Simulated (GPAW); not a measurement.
# Cost against accuracy in the optics of TiTe2

Settings are changed, step by step, from a base run on TiTe2.

Main program and level: GPAW 26.7.0; DFT, PBE, plane-wave PAW (GPAW data sets), scalar-relativistic, RPA, optical limit.

Most raw output is cut from this account.

**1. Starting point**

It takes space group P-3m1 (No. 164, trigonal). Conventional cell: a = 3.777 Å, b = 3.777 Å, c = 6.498 Å, α = 90.00°, β = 90.00°, γ = 120.00°. Nearest to Te lie 3 Ti at 2.77 Å. Nearest to Ti lie 6 Te at 2.77 Å. Farther neighbours and most contacts between anions are not listed.

As a file:

```cif
data_structure
_symmetry_space_group_name_H-M 'P-3m1'
_symmetry_Int_Tables_number 164
_cell_length_a 3.7770
_cell_length_b 3.7770
_cell_length_c 6.4980
_cell_angle_alpha 90.000
_cell_angle_beta 90.000
_cell_angle_gamma 120.000
_cell_volume 80.28
loop_
_atom_site_label
_atom_site_type_symbol
_atom_site_symmetry_multiplicity
_atom_site_Wyckoff_symbol
_atom_site_fract_x
_atom_site_fract_y
_atom_site_fract_z
_atom_site_occupancy
Te1 Te 2 d 0.33333 0.66667 0.73720 1
Ti1 Ti 1 a 0.00000 0.00000 0.00000 1
```

**2. Ground state**

First the ground state: is it a metal or has it a gap?

This step: DFT, PBE, plane-wave PAW (GPAW data sets), scalar-relativistic, ground state (GPAW 26.7.0).

gs.py

```python
from ase import Atoms
from ase.dft.bandgap import bandgap
from gpaw import GPAW, PW, FermiDirac

atoms = Atoms(['Te', 'Te', 'Ti'],
              cell=[[3.77700000, 0.00000000, 0.00000000],
                    [-1.88850000, 3.27097795, 0.00000000],
                    [0.00000000, 0.00000000, 6.49800000]],
              scaled_positions=[[0.33333333, 0.66666667, 0.73720000],
                                [0.66666667, 0.33333333, 0.26280000],
                                [0.00000000, 0.00000000, 0.00000000]],
              pbc=[True, True, True])
atoms.calc = GPAW(mode=PW(450), xc='PBE', kpts={'size': (7, 7, 4), 'gamma': True},
                  occupations=FermiDirac(0.05), maxiter=150, txt='gs.txt')
print('energy (eV)', atoms.get_potential_energy())
print('Fermi level (eV)', atoms.calc.get_fermi_level())
print('valence electrons', atoms.calc.get_number_of_electrons())
print('gap (eV)', bandgap(atoms.calc, output=None)[0])
print('direct gap (eV)', bandgap(atoms.calc, direct=True, output=None)[0])
atoms.calc.write('gs.gpw')
```

Command:

```
$ OMP_NUM_THREADS=1 python gs.py
```

Wall time 12 s (1 thread of Arm Neoverse V2, shared host); peak memory 0.16 GiB.

Numbers from this step:

| Quantity | Value |
| --- | --- |
| energy | -15.15 eV |
| Fermi energy | 6.634 eV |
| electrons | 24 |

There are states at the Fermi level within the smearing, so the occupations stay smeared and the carriers get a Drude term.

**3. Bands for the response**

At the fixed density, many empty bands are solved on the mesh of the response, since the spectrum sums over them.

This step: DFT, PBE, plane-wave PAW (GPAW data sets), scalar-relativistic, bands at fixed density (GPAW 26.7.0).

nscf.py

```python
from ase.dft.bandgap import bandgap
from gpaw import GPAW, FermiDirac

calc = GPAW('gs.gpw').fixed_density(kpts={'size': (14, 14, 8), 'gamma': True}, nbands=37, convergence={'bands': 31},
                                    occupations=FermiDirac(0.05), txt='nscf.txt')
print('gap (eV)', bandgap(calc, output=None)[0])
print('direct gap (eV)', bandgap(calc, direct=True, output=None)[0])
calc.write('full.gpw', mode='all')
```

Command:

```
$ OMP_NUM_THREADS=1 python nscf.py
```

Wall time 2.3 min (1 thread); peak memory 0.39 GiB.

**4. Dielectric function, RPA**

Transitions between filled and empty bands, summed over the zone, give the optical response, so mesh, band count and broadening shape it.

The induced potential is part of this response.

This step: DFT, PBE, plane-wave PAW (GPAW data sets), scalar-relativistic, RPA, optical limit (GPAW 26.7.0).

df.py

```python
from gpaw.response.df import DielectricFunction

df = DielectricFunction('full.gpw', frequencies={'type': 'nonlinear', 'domega0': 0.03, 'omega2': 8},
                        ecut=50,
                        eta=0.15,
                        nbands=31,
                        rate=0.05,
                        txt='df.txt')
for direction in ['x', 'z']:
    df.get_dielectric_function(xc='RPA', direction=direction, filename=f'df_{direction}.csv')
```

Command:

```
$ OMP_NUM_THREADS=1 python df.py
```

The job ended after 26 s (1 thread; peak memory 0.35 GiB).

The Im ε has structure finer than the step of the table below, so its rows give means over 0.5 eV, whole bins alone (the curve runs from 0.305 to 15.7 eV). Peaks (eV: height): E ∥ x 0.75: 37.9; E ∥ z 2.74: 8.72, 3.76: 8.62, 6.82: 6.60.

Sum at mesh points, not converged in k. The Im ε by photon energy; means over each step:

```
photon energy (eV)  E ∥ x  E ∥ z
               1.0   30.8   8.48
               1.5   14.8   7.75
               2.0   11.2   7.67
               2.5   9.78   8.09
               3.0   9.51   7.90
               3.5   8.88   7.88
               4.0   8.55   8.33
               4.5   7.32   7.79
               5.0   5.58   6.21
               5.5   4.28   5.90
               6.0   3.45   5.01
               6.5   3.89   5.63
               7.0   5.04   6.46
               7.5   5.79   5.88
               8.0   4.92   4.74
               8.5   3.63   3.84
               9.0   3.36   3.32
               9.5   2.70   2.92
              10.0   2.19   2.44
              10.5   1.88   2.20
              11.0   1.64   2.00
              11.5   1.49   1.93
              12.0   1.48   1.78
              12.5   1.28   1.48
              13.0   1.11   1.27
              13.5   1.09   1.19
              14.0   1.01   1.02
              14.5  0.986  0.979
              15.0  0.975  0.946
```

**5. Broadening, 0.5 eV**

Only the lines' width or shape changes, not the transitions.

df.py

```python
from gpaw.response.df import DielectricFunction

df = DielectricFunction('full.gpw', frequencies={'type': 'nonlinear', 'domega0': 0.03, 'omega2': 8},
                        ecut=50,
                        eta=0.5,
                        nbands=31,
                        rate=0.05,
                        txt='df.txt')
for direction in ['x']:
    df.get_dielectric_function(xc='RPA', direction=direction, filename=f'df_{direction}.csv')
```

Command:

```
$ OMP_NUM_THREADS=1 python df.py
```

Elapsed: 26 s, on 1 thread; peak memory 0.35 GiB.

The runs together. Table of Im ε by photon energy; read off at these points:

```
photon energy (eV)  base run  broadening, 0.5 eV
              0.50      33.1                24.0
              0.75      37.9                21.3
              1.00      30.9                19.9
              1.50      14.0                14.1
              2.00      10.9                10.9
              2.50      9.37                9.51
              3.00      9.53                8.83
              3.50      8.88                8.27
              4.00      8.54                7.72
              4.50      7.27                6.75
              5.00      5.52                5.57
              5.50      4.25                4.59
              6.00      3.50                4.03
              6.50      3.88                4.15
              7.00      4.98                4.65
              7.44      5.82                4.92
              7.50      5.90                4.91
              8.00      4.87                4.44
              8.50      3.53                3.70
              9.00      3.45                3.24
              9.50      2.71                2.74
             10.00      2.21                2.30
             10.50      1.87                1.99
             11.00      1.62                1.75
             11.50      1.48                1.59
             12.00      1.51                1.48
             12.50      1.28                1.33
             13.00      1.11                1.20
             13.50      1.09                1.12
             14.00      1.01                1.05
             14.50     0.985               0.999
             15.00     0.984               0.943
             15.50     0.804               0.838
```

The Im ε (base run) has a distinct peak at 0.748 eV. 

**6. Fewer bands**

Transitions reach only as high as the empty bands summed, and the bands left out also lower the static response.

Changes to df.py since step 5:

```diff
@@ -4,4 +4,4 @@
                         ecut=50,
-                        eta=0.5,
-                        nbands=31,
+                        eta=0.15,
+                        nbands=18,
                         rate=0.05,
```

Command:

```
$ OMP_NUM_THREADS=1 python df.py
```

Wall time 16 s (1 thread); peak memory 0.35 GiB.

The runs together. The Im ε by photon energy; read off at these points:

```
photon energy (eV)  base run  fewer bands
              0.50      33.1         33.1
              0.75      37.9         37.9
              1.00      30.9         31.1
              1.50      14.0         14.1
              2.00      10.9         10.9
              2.50      9.37         9.36
              3.00      9.53         9.54
              3.50      8.88         8.94
              4.00      8.54         8.69
              4.50      7.27         7.44
              5.00      5.52         5.50
              5.50      4.25            -
              6.00      3.50            -
              6.50      3.88            -
              7.00      4.98            -
              7.50      5.90            -
              8.00      4.87            -
              8.50      3.53            -
              9.00      3.45            -
              9.50      2.71            -
             10.00      2.21            -
             10.50      1.87            -
             11.00      1.62            -
             11.50      1.48            -
             12.00      1.51            -
             12.50      1.28            -
             13.00      1.11            -
             13.50      1.09            -
             14.00      1.01            -
             14.50     0.985            -
             15.00     0.984            -
             15.50     0.804            -
```

The Im ε (base run) has a distinct peak at 0.748 eV. 

**7. Local-field cutoff, 100 eV**

The size of the dielectric matrix is changed.

df.py

```python
from gpaw.response.df import DielectricFunction

df = DielectricFunction('full.gpw', frequencies={'type': 'nonlinear', 'domega0': 0.03, 'omega2': 8},
                        ecut=100,
                        eta=0.15,
                        nbands=31,
                        rate=0.05,
                        txt='df.txt')
for direction in ['z']:
    df.get_dielectric_function(xc='RPA', direction=direction, filename=f'df_{direction}.csv')
```

Command:

```
$ OMP_NUM_THREADS=1 python df.py
```

It took 34 s on 1 thread; peak memory 0.94 GiB.

The Im ε has structure finer than the step of the table below, so its rows give means over 0.5 eV, whole bins alone (the curve runs from 0.305 to 15.7 eV). Peaks (eV: height): base run 2.74: 8.72, 3.76: 8.62, 6.82: 6.60; local-field cutoff, 100 eV 2.74: 8.69, 3.76: 8.45, 7.21: 6.49.

The runs together. Table of Im ε by photon energy; means over each step:

```
photon energy (eV)  base run  local-field cutoff, 100 eV
               1.0      8.48                        8.51
               1.5      7.75                        7.80
               2.0      7.67                        7.73
               2.5      8.09                        8.11
               3.0      7.90                        7.86
               3.5      7.88                        7.77
               4.0      8.33                        8.13
               4.5      7.79                        7.60
               5.0      6.21                        6.12
               5.5      5.90                        5.83
               6.0      5.01                        4.96
               6.5      5.63                        5.53
               7.0      6.46                        6.36
               7.5      5.88                        5.83
               8.0      4.74                        4.72
               8.5      3.84                        3.84
               9.0      3.32                        3.30
               9.5      2.92                        2.91
              10.0      2.44                        2.43
              10.5      2.20                        2.20
              11.0      2.00                        2.00
              11.5      1.93                        1.93
              12.0      1.78                        1.80
              12.5      1.48                        1.49
              13.0      1.27                        1.28
              13.5      1.19                        1.20
              14.0      1.02                        1.03
              14.5     0.979                       0.981
              15.0     0.946                       0.949
```

**8. Results**

The carriers' damping of 0.05 eV is typed, not computed; it shapes the response at the lowest energies. Spin-orbit coupling is left out although heavy atoms are present. The curves end at 16 eV, about where the summed bands run out. In this version of GPAW the matrix elements of the optical limit are incomplete, which can lower ε − 1 by up to a tenth where first-row anions or d states rule, and shift it by more in d metals. GPAW's carrier term has the form −ωp²/(ω + i·rate)², which damps like twice the rate and fails at low energy, so the curves leave the lowest energies out. In the base run the sum runs over mesh points 0.14 Å⁻¹ apart with no interpolation, so peaks are partly noise of the mesh, and the Drude plasma energy, a sum over the Fermi surface, isn't converged.

[Machine, clock and banner lines and Python warnings are left out of the logs.]

[Logs are printed without paths, hosts, clocks, repeated set-up lines and the standing remarks that a program may print on its own settings, such as how far it seeks lower states.]

[Hosts, paths, dates, database ids (printed as entryN), source tags and the programs' standing remarks are cut or masked in the printed files.]
